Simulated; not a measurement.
## NMR shift of metallic Cu3Pd from a Zeeman field

Wanted: spin susceptibility and spin part of the Knight shift of Cu3Pd, from the response to a Zeeman field.

Method: DFT, PBE, plane-wave PAW, default files (PAW set soft_2), collinear spin, scalar-relativistic.

## Step 1: Set-up

The structure is tetragonal, space group P4/mmm (No. 123). The conventional cell has a = 3.697 Å, b = 3.697 Å, c = 3.659 Å, α = 90.00°, β = 90.00°, γ = 90.00°. Nearest to Pd lie 12 Cu at 2.60 to 2.61 Å. Cu has 8 Cu at 2.60 Å and 4 Pd at 2.61 Å nearest. Cu has 4 Pd at 2.60 Å and 8 Cu at 2.60 to 2.61 Å nearest. Farther neighbours are not listed.

The cell is an entry of the Crystallography Open Database; it need not be the form that is stable at ambient conditions.

## Step 2: The crystal in a Zeeman field

A field acting on the spins alone polarises the electrons at the Fermi level, and through exchange the cores. The spin density that this leaves at a nucleus gives the contact field (2μ₀/3) μB ρ_s, and its ratio to B is the isotropic contact shift K; the spin-dipolar anisotropy is not included. The field, 300 T, is far above laboratory fields so that the moment stands clear of numerical noise; it splits the spins by 35 meV, against a smearing of 100 meV. The net moment comes from states near the Fermi level, so the mesh must be dense.

Input file input.yaml:

```yaml
crystal:
  lattice:
    - [3.697, 0.0, 0.0]
    - [0.0, 3.697, 0.0]
    - [0.0, 0.0, 3.659]
  atoms:
    - { symbol: Pd, position: [0.0, 0.0, 0.0] }
    - { symbol: Cu, position: [0.5, 0.5, 0.0] }
    - { symbol: Cu, position: [0.5, 0.0, 0.5] }
    - { symbol: Cu, position: [0.0, 0.5, 0.5] }
kpoints:
  mp_grid: { grid: [12, 12, 12] }
scf:
  lower_state_search: "off"
  occupations: { method: fermi_dirac, width: 0.1 }
  convergence: { dr2_threshold: 1.0e-10 }
hamiltonian:
  xc: pbe
output:
  efg:
    contact_densities: true
    quadrupole_moments_barn: { Pd: 0.66, Cu: -0.22 }
  forces: false
  dos: { de: 0.02 }
  write_density: true
  write_potential: true
  elf: true
  volumetric_format: npy
magnetization:
  spin_polarized: true
  magnetic_field: 300
```

On the command line:

```console
$ dft run input.yaml --threads 4 --pin off --max-ram 8192MiB --backend cpu --events-out ev --progress --plain --runs-dir out
```

Numbers of over 12 decimals in the logs are rounded to 6 here.

What it wrote:

```text
[a pick of lines, long numbers rounded; other set-up, energy and force rows are left out]
Functional definition: PBE
Basis set: ecut = 420 eV, 981 PW (Γ)
Symmetry: 16 space group operations
k-points: 196 of 1728
SCF iter   1: F=—  HF=-26854.896946 eV  |F-HF|=—  |Δ(HF+E_count)|=         —  Δρ=1.23e-1 (↑1.20e-1 ↓1.23e-1)  dr2=4.19e1  dr2_m=7.74e-4  M=0.050 μB ∫|m|=0.050 μB  β_m=1.00  ethr=3.10e-3  ⟨swp⟩=5.6  Hψ=58349  notcnv=0  defer=159
preconditioner: auto → Kerker (q_TF=auto, 2.919 Å⁻¹)  [metal: Δε(μ)=0.000 eV  Ē_g=9.486 eV  σ=0.100 eV  W_gap=0.00  n_scr=18 (ndim 8)  ℏωp=34.4 eV  f_vac=0.000  D(μ)=2.86/eV (n_scr^D=26)]
SCF iter   2: F=—  HF=-26849.580566 eV  |F-HF|=—  |Δ(HF+E_count)|=    5.32e0  Δρ=5.00e-2 (↑4.98e-2 ↓5.00e-2)  dr2=4.62e0  dr2_m=2.04e-4  M=0.045 μB ∫|m|=0.045 μB  β_m=0.30  ethr=3.10e-3  ⟨swp⟩=2.9  Hψ=37742  notcnv=0  defer=491
SCF iter   3: F=—  HF=-26846.850858 eV  |F-HF|=—  |Δ(HF+E_count)|=    2.73e0  Δρ=7.72e-2 (↑4.07e-2 ↓7.72e-2)  dr2=1.38e0  dr2_m=1.37e0  M=2.483 μB ∫|m|=2.483 μB  ethr=3.10e-3  ⟨swp⟩=2.0  Hψ=28971  notcnv=0  defer=572
SCF iter   4: F=—  HF=-26848.684523 eV  |F-HF|=—  |Δ(HF+E_count)|=         —  Δρ=5.64e-2 (↑5.64e-2 ↓4.17e-2)  dr2=5.62e-1  dr2_m=9.80e-1  M=0.368 μB ∫|m|=0.368 μB  β_m=0.30  ethr=1.84e-3  ⟨swp⟩=1.1  Hψ=17181  notcnv=0  defer=572
SCF iter   5: F=—  HF=-26848.722619 eV  |F-HF|=—  |Δ(HF+E_count)|=   3.81e-2  Δρ=4.56e-2 (↑4.56e-2 ↓2.95e-2)  dr2=4.08e-1  dr2_m=5.46e-1  M=0.271 μB ∫|m|=0.271 μB  β_m=0.30  ethr=7.49e-4  ⟨swp⟩=2.0  Hψ=19187  notcnv=0  defer=572
SCF iter   6: F=—  HF=-26848.722293 eV  |F-HF|=—  |Δ(HF+E_count)|=   3.26e-4  Δρ=2.95e-2 (↑2.95e-2 ↓2.51e-2)  dr2=1.13e-1  dr2_m=3.11e-1  M=0.199 μB ∫|m|=0.199 μB  β_m=0.30  ethr=5.44e-4  ⟨swp⟩=1.3  Hψ=17831  notcnv=0  defer=572
SCF iter   7: F=—  HF=-26848.715860 eV  |F-HF|=—  |Δ(HF+E_count)|=   6.43e-3  Δρ=2.18e-2 (↑1.78e-2 ↓2.18e-2)  dr2=9.57e-3  dr2_m=1.76e-1  M=0.147 μB ∫|m|=0.147 μB  β_m=0.30  ethr=1.51e-4  ⟨swp⟩=2.0  Hψ=31978  notcnv=0  defer=586
SCF iter   8: F=—  HF=-26848.749305 eV  |F-HF|=—  |Δ(HF+E_count)|=   3.34e-2  Δρ=1.76e-2 (↑1.22e-2 ↓1.76e-2)  dr2=1.62e-2  dr2_m=9.80e-2  M=0.114 μB ∫|m|=0.114 μB  β_m=0.30  ethr=1.28e-5  ⟨swp⟩=2.1  Hψ=27261  notcnv=0  defer=586
SCF iter   9: F=—  HF=-26848.759659 eV  |F-HF|=—  |Δ(HF+E_count)|=   1.04e-2  Δρ=1.26e-2 (↑9.27e-3 ↓1.26e-2)  dr2=6.09e-3  dr2_m=5.39e-2  M=0.091 μB ∫|m|=0.091 μB  β_m=0.65  ethr=1.28e-5  ⟨swp⟩=1.0  Hψ=17337  notcnv=0  defer=586
SCF iter  10: F=—  HF=-26848.773800 eV  |F-HF|=—  |Δ(HF+E_count)|=   1.41e-2  Δρ=3.92e-3 (↑3.15e-3 ↓3.92e-3)  dr2=1.77e-2  dr2_m=1.19e-4  M=0.029 μB ∫|m|=0.029 μB  β_m=0.47  ethr=8.12e-6  ⟨swp⟩=2.0  Hψ=28992  notcnv=0  defer=586
[...]
SCF iter  13: F=—  HF=-26848.770283 eV  |F-HF|=—  |Δ(HF+E_count)|=   2.39e-4  Δρ=7.90e-4 (↑7.16e-4 ↓7.90e-4)  dr2=7.21e-4  dr2_m=8.33e-7  M=0.027 μB ∫|m|=0.027 μB  β_m=0.30  ethr=8.17e-8  ⟨swp⟩=2.0  Hψ=31864  notcnv=0  defer=374  recentre
SCF iter  14: F=—  HF=-26848.770154 eV  |F-HF|=—  |Δ(HF+E_count)|=   1.29e-4  Δρ=2.51e-4 (↑9.03e-5 ↓2.51e-4)  dr2=2.70e-5  dr2_m=7.79e-6  M=0.027 μB ∫|m|=0.027 μB  β_m=0.56  ethr=8.17e-8  ⟨swp⟩=2.0  Hψ=31847  notcnv=0  defer=374
SCF iter  15: F=—  HF=-26848.770151 eV  |F-HF|=—  |Δ(HF+E_count)|=   3.02e-6  Δρ=1.06e-4 (↑1.06e-4 ↓9.82e-5)  dr2=1.40e-5  dr2_m=2.77e-8  M=0.028 μB ∫|m|=0.028 μB  β_m=0.46  ethr=3.59e-8  ⟨swp⟩=2.0  Hψ=25421  notcnv=0  defer=374
SCF iter  16: F=—  HF=-26848.770153 eV  |F-HF|=—  |Δ(HF+E_count)|=   1.66e-6  Δρ=3.88e-5 (↑3.88e-5 ↓2.86e-5)  dr2=2.56e-6  dr2_m=4.94e-8  M=0.028 μB ∫|m|=0.028 μB  β_m=0.73  ethr=1.86e-8  ⟨swp⟩=2.0  Hψ=22118  notcnv=0  defer=374
SCF iter  17: F=—  HF=-26848.770151 eV  |F-HF|=—  |Δ(HF+E_count)|=   1.23e-6  Δρ=1.73e-5 (↑1.70e-5 ↓1.73e-5)  dr2=7.50e-7  dr2_m=4.68e-10  M=0.028 μB ∫|m|=0.028 μB  β_m=0.86  ethr=3.41e-9  ⟨swp⟩=2.0  Hψ=24737  notcnv=0  defer=374
SCF iter  18: F=—  HF=-26848.770151 eV  |F-HF|=—  |Δ(HF+E_count)|=   1.67e-7  Δρ=5.87e-6 (↑5.87e-6 ↓3.66e-6)  dr2=3.96e-8  dr2_m=1.81e-9  M=0.028 μB ∫|m|=0.028 μB  β_m=0.93  ethr=1.00e-9  ⟨swp⟩=2.4  Hψ=24317  notcnv=0  defer=374
SCF iter  19: F=—  HF=-26848.770151 eV  |F-HF|=—  |Δ(HF+E_count)|=   1.72e-9  Δρ=2.32e-6 (↑2.32e-6 ↓2.28e-6)  dr2=9.52e-9  dr2_m=2.41e-11  M=0.028 μB ∫|m|=0.028 μB  β_m=0.74  ethr=5.28e-11  ⟨swp⟩=2.0  Hψ=25464  notcnv=0  defer=374
SCF iter  20: F=—  HF=-26848.770151 eV  |F-HF|=—  |Δ(HF+E_count)|=   2.17e-9  Δρ=3.67e-7 (↑2.51e-7 ↓3.67e-7)  dr2=1.14e-10  dr2_m=1.38e-11  M=0.028 μB ∫|m|=0.028 μB  β_m=0.87  ethr=1.27e-11  ⟨swp⟩=2.0  Hψ=26607  notcnv=0  defer=374
SCF iter  21: F=—  HF=-26848.770151 eV  |F-HF|=—  |Δ(HF+E_count)|=  3.64e-11  Δρ=3.73e-7 (↑3.73e-7 ↓3.11e-7)  dr2=1.58e-10  dr2_m=1.34e-12  M=0.028 μB ∫|m|=0.028 μB  β_m=0.87  ethr=1.00e-12  ⟨swp⟩=6.5  Hψ=47719  notcnv=0
SCF iter  22: F=-26848.770151 eV  HF=-26848.770151 eV  |F-HF|=8.73e-11  |Δ(HF+E_count)|=  1.46e-11  Δρ=2.21e-7 (↑1.96e-7 ↓2.21e-7)  dr2=6.41e-11  dr2_m=3.50e-13  M=0.028 μB ∫|m|=0.028 μB  ethr=1.00e-12  ⟨swp⟩=1.8  Hψ=44815  notcnv=0
SCF converged after 22 iterations
Magnetization: 0.0277 μB (37.5138 up, 37.4862 down)
Absolute magnetization: 0.0277 μB (∫|ρ↑−ρ↓|, with the PAW one-centre terms)
Per-site moments (μB) at R_I (Å): [(0.00498797, 1.072819), (0.00565641, 1.072819), (0.00579227, 1.072819), (0.00579227, 1.072819)]
Free energy (F): -26848.770151 eV
Fermi energy:    17.600583 eV
--- PAW observables at the nuclei: V_zz in 10²¹ V/m², potentials from the cell's mean, atoms counted from 1 ---
  atom   1  Pd V_zz =    -0.041785   η = 0.0000   by run symmetry: allowed   C_q = -0.6668 MHz
            electrostatic potential = -7252.133913 V   contact ρ = 865659.580975 e/Å³   contact ρ_s (e/Å³): all electrons +0.056113, valence +0.065120
  atom   2  Cu V_zz =    +2.559077   η = 0.0000   by run symmetry: allowed   C_q = -13.6132 MHz
            electrostatic potential = -3763.584458 V   contact ρ = 147560.398855 e/Å³   contact ρ_s (e/Å³): all electrons +0.078444, valence +0.090224
  atom   3  Cu V_zz =    +2.615798   η = 0.0188   by run symmetry: allowed   C_q = -13.9149 MHz
            electrostatic potential = -3763.600773 V   contact ρ = 147560.546225 e/Å³   contact ρ_s (e/Å³): all electrons +0.078362, valence +0.090528
  atom   4  Cu V_zz =    +2.615798   η = 0.0188   by run symmetry: allowed   C_q = -13.9149 MHz
            electrostatic potential = -3763.600773 V   contact ρ = 147560.546225 e/Å³   contact ρ_s (e/Å³): all electrons +0.078362, valence +0.090528
--- Band table (eV; the first three rows and the last of 392) ---
  k-point 0 ↑: bands = ["-94.5913", "-94.5772", "-94.5727", "-66.6322", "-52.0052", "-51.9967", "-51.9967", "-51.9440", "-51.9440", "-51.9372", "-51.9307", "-51.9298", "-51.9298", "-32.3699", "-32.3699", "-32.3684", "8.9172", "12.4233", "12.4285", "13.1687", "13.1741", "13.1741", "13.2908", "14.8890", "14.8890", "14.9451", "15.7793", "15.8268", "16.2868", "16.4002", "16.4179", "16.4179", "16.7450", "16.7544", "17.1466", "17.1942", "17.1942", "19.5871", "19.5871", "19.8009", "25.8140", "25.8397", "26.0900", "29.6547", "29.6547"]
  k-point 1 ↑: bands = ["-94.5912", "-94.5773", "-94.5727", "-66.6322", "-52.0045", "-51.9961", "-51.9961", "-51.9444", "-51.9444", "-51.9372", "-51.9315", "-51.9299", "-51.9299", "-32.3699", "-32.3699", "-32.3690", "9.0033", "12.4648", "12.4654", "13.1941", "13.2024", "13.2024", "13.3163", "14.9110", "14.9110", "14.9160", "15.7884", "15.8029", "16.2651", "16.3261", "16.3261", "16.4002", "16.7102", "16.7180", "17.0288", "17.0288", "17.1448", "19.3461", "19.8724", "19.8724", "25.8258", "25.8279", "26.6951", "29.5617", "29.6041"]
  k-point 2 ↑: bands = ["-94.5908", "-94.5777", "-94.5727", "-66.6321", "-52.0024", "-51.9945", "-51.9945", "-51.9457", "-51.9457", "-51.9373", "-51.9337", "-51.9302", "-51.9302", "-32.3706", "-32.3700", "-32.3700", "9.2587", "12.5569", "12.5834", "13.2683", "13.2875", "13.2875", "13.3922", "14.8316", "14.9765", "14.9765", "15.7339", "15.8141", "16.0423", "16.0423", "16.1972", "16.4004", "16.5756", "16.6456", "16.7206", "16.7206", "17.1400", "18.3459", "20.5562", "20.5562", "25.7850", "25.8680", "28.1578", "29.0875", "29.1875"]
  k-point 195 ↓: bands = ["-94.5490", "-94.5357", "-94.5357", "-66.5933", "-51.9919", "-51.9331", "-51.9331", "-51.9232", "-51.9209", "-51.9147", "-51.8814", "-51.8814", "-51.8759", "-32.3369", "-32.3369", "-32.3364", "12.3247", "12.3247", "12.3296", "13.3555", "14.6871", "14.7606", "14.8774", "14.8774", "14.9214", "14.9607", "15.0056", "15.0056", "16.3245", "16.3245", "16.3373", "16.7362", "16.7421", "16.7421", "16.7824", "16.8558", "16.8966", "17.4609", "17.4609", "17.4782", "22.5027", "22.5471", "22.5471", "23.2468", "37.1362"]
```

Run time: 26 s. Hardware: 4 threads of Arm Neoverse V2, shared host; peak memory 0.84 GiB; 1.7 min of CPU time.

The moment is 0.0277 μB a cell, a spin susceptibility of 12.9 × 10⁻⁶ emu per mole of atoms. With 7.769 T for 1 e/Å³:

| site | nucleus | contact shift (ppm) | from valence states | rest (mostly cores) |
| --- | --- | --- | --- | --- |
| Pd | 105Pd | 1450 | 1690 | -233 |
| Cu(1) | 63Cu | 2030 | 2340 | -305 |
| Cu(2) | 63Cu | 2030 | 2340 | -315 |

The split depends on the files: semicore shells that they treat as valence count in the first part.

Spin density in the ac plane at fractional y = 0.000, with atoms of Pd and Cu within 0.2 Å of it.

Values in units of 1e-2 e/Å³, 13 rows by 14 columns, each cell a mean:
```
0.3 0.2 0.2 0.1 0.0 0.0 0.0 0.0 0.0 0.0 0.0 0.1 0.2 0.3
0.3 0.2 0.1 0.0 0.0 0.0 0.0 0.0 0.0 0.0 0.0 0.0 0.1 0.2
0.1 0.1 0.0 0.0 0.0 0.0 0.0 0.0 0.0 0.0 0.0 0.0 0.0 0.1
0.0 0.0 0.0 0.0 0.0 0.0 0.0 0.0 0.0 0.0 0.0 0.0 0.0 0.0
0.0 0.0 0.0 0.0 0.0 0.1 0.2 0.3 0.2 0.1 0.0 0.0 0.0 0.0
0.0 0.0 0.0 0.0 0.0 0.2 0.8 1.2 0.6 0.1 0.0 0.0 0.0 0.0
0.0 0.0 0.0 0.0 0.0 0.2 1.0 1.5 0.7 0.1 0.0 0.0 0.0 0.0
0.0 0.0 0.0 0.0 0.0 0.1 0.3 0.5 0.3 0.1 0.0 0.0 0.0 0.0
0.0 0.0 0.0 0.0 0.0 0.0 0.1 0.1 0.1 0.0 0.0 0.0 0.0 0.0
0.1 0.1 0.0 0.0 0.0 0.0 0.0 0.0 0.0 0.0 0.0 0.0 0.0 0.1
0.2 0.1 0.1 0.0 0.0 0.0 0.0 0.0 0.0 0.0 0.0 0.0 0.1 0.1
0.3 0.2 0.1 0.1 0.0 0.0 0.0 0.0 0.0 0.0 0.0 0.1 0.2 0.2
0.3 0.3 0.2 0.1 0.0 0.0 0.0 0.0 0.0 0.0 0.0 0.1 0.3 0.3
```
Columns run along a (3.7 Å), rows up along c (3.7 Å). Atoms in or near the plane, at fractional coordinates: Pd at (0.00, 0.00), Cu at (0.50, 0.50).

## Step 3: Is the response linear?

The shift is a ratio that holds only while the moment grows in step with the field, so the field is doubled.

input.yaml, as its differences from that of step 2:

```diff
@@ -23,9 +23,4 @@
   forces: false
-  dos: { de: 0.02 }
-  write_density: true
-  write_potential: true
-  elf: true
-  volumetric_format: npy
 magnetization:
   spin_polarized: true
-  magnetic_field: 300
+  magnetic_field: 600
```

What it wrote:

```text
[a pick of lines, long numbers rounded; other set-up, energy and force rows are left out]
[...]
Basis set: ecut = 420 eV, 981 PW (Γ)
[... 1 set-up line as in the run before ...]
k-points: 196 of 1728
[...]
SCF converged after 21 iterations
Magnetization: 0.0553 μB (37.5277 up, 37.4723 down)
Absolute magnetization: 0.0553 μB (∫|ρ↑−ρ↓|, with the PAW one-centre terms)
Per-site moments (μB) at R_I (Å): [(0.00999452, 1.072819), (0.011311, 1.072819), (0.011582, 1.072819), (0.011582, 1.072819)]
Free energy (F): -26848.770872 eV
Fermi energy:    17.600929 eV
[...]
atom   1  Pd V_zz =    -0.041938   η = 0.0000   by run symmetry: allowed   C_q = -0.6693 MHz
[...]
atom   2  Cu V_zz =    +2.557551   η = 0.0000   by run symmetry: allowed   C_q = -13.6051 MHz
[...]
atom   3  Cu V_zz =    +2.614269   η = 0.0187   by run symmetry: allowed   C_q = -13.9068 MHz
[...]
atom   4  Cu V_zz =    +2.614269   η = 0.0187   by run symmetry: allowed   C_q = -13.9068 MHz
[...]
```

Wall time 22 s (4 threads); peak memory 0.83 GiB; 87 s of CPU time.

The moment goes from 0.0277 to 0.0553 μB, a factor of 2.00, and the shift of Pd from 1450 to 1450 ppm. The response is linear on all sites, to 3 % of the larger of shift and valence part or 3 ppm; the largest move is -2 ppm, on Cu(2).

## Step 4: How settled the numbers are

Each row names what differs in the settings from the first run, the PAW files staying the same unless named (PBE, default files (PAW set soft_2), mesh 12×12×12, fermi dirac smearing of 0.1 eV, cutoff 420 eV, 300 T). Shifts in ppm; times on 4 threads of Arm Neoverse V2, shared host.

| run | time | χ_s (10⁻⁶ emu/mol) | Pd | Cu(1) | Cu(2) |
| --- | --- | --- | --- | --- | --- |
| first run | 26 s | 12.9 | 1450 | 2030 | 2030 |
| fermi dirac 0.025 eV | 22 s | 13.4 | 1350 | 2380 | 2420 |
| PBEsol | 24 s | 13.0 | 1430 | 2010 | 2010 |
| fermi dirac 0.15 eV | 23 s | 13.3 | 1360 | 1880 | 1860 |

## Step 5: What came out

- 105Pd contact shift: 1450 ppm
- 63Cu contact shift, Cu(1): 2030 ppm
- 63Cu contact shift, Cu(2): 2030 ppm
- spin susceptibility: 12.9 × 10⁻⁶ emu per mole of atoms

The spin part of the Knight shift is 1450 ppm on Pd, 2030 ppm on Cu(1) and 2030 ppm on Cu(2) in the first run. For its size, with shifts under 60 ppm counted as 60, Cu(2) moves most with the settings. Widening the smearing to 0.15 eV changes the shift of Cu(2) by -8 %. No row of the table has a finer mesh on this cell, so the value may still hold a sampling error. Narrowing the smearing to 0.025 eV on the same mesh changes the shift of Cu(2) by +19 %; a narrower smearing also needs a finer mesh, so this mixes a real change with noise. Another functional changes the shift of Cu(2) by -1.2 % (PBEsol). Over the rows of this table on the first cell the shift spans 1350 to 1450 ppm on Pd, 1880 to 2380 ppm on Cu(1) and 1860 to 2420 ppm on Cu(2). 1 further run of this session (failed, refused or on trial settings) is not shown. The orbital shift is left out; on d- and f-block metals such as Pd and Cu it can be large.

[Logs are printed without paths, hosts, clocks, repeated set-up lines and the standing remarks that a program may print on its own settings, such as how far it seeks lower states.]

[Hosts, paths, dates, database ids (printed as entryN), source tags and the programs' standing remarks are cut or masked in the printed files.]
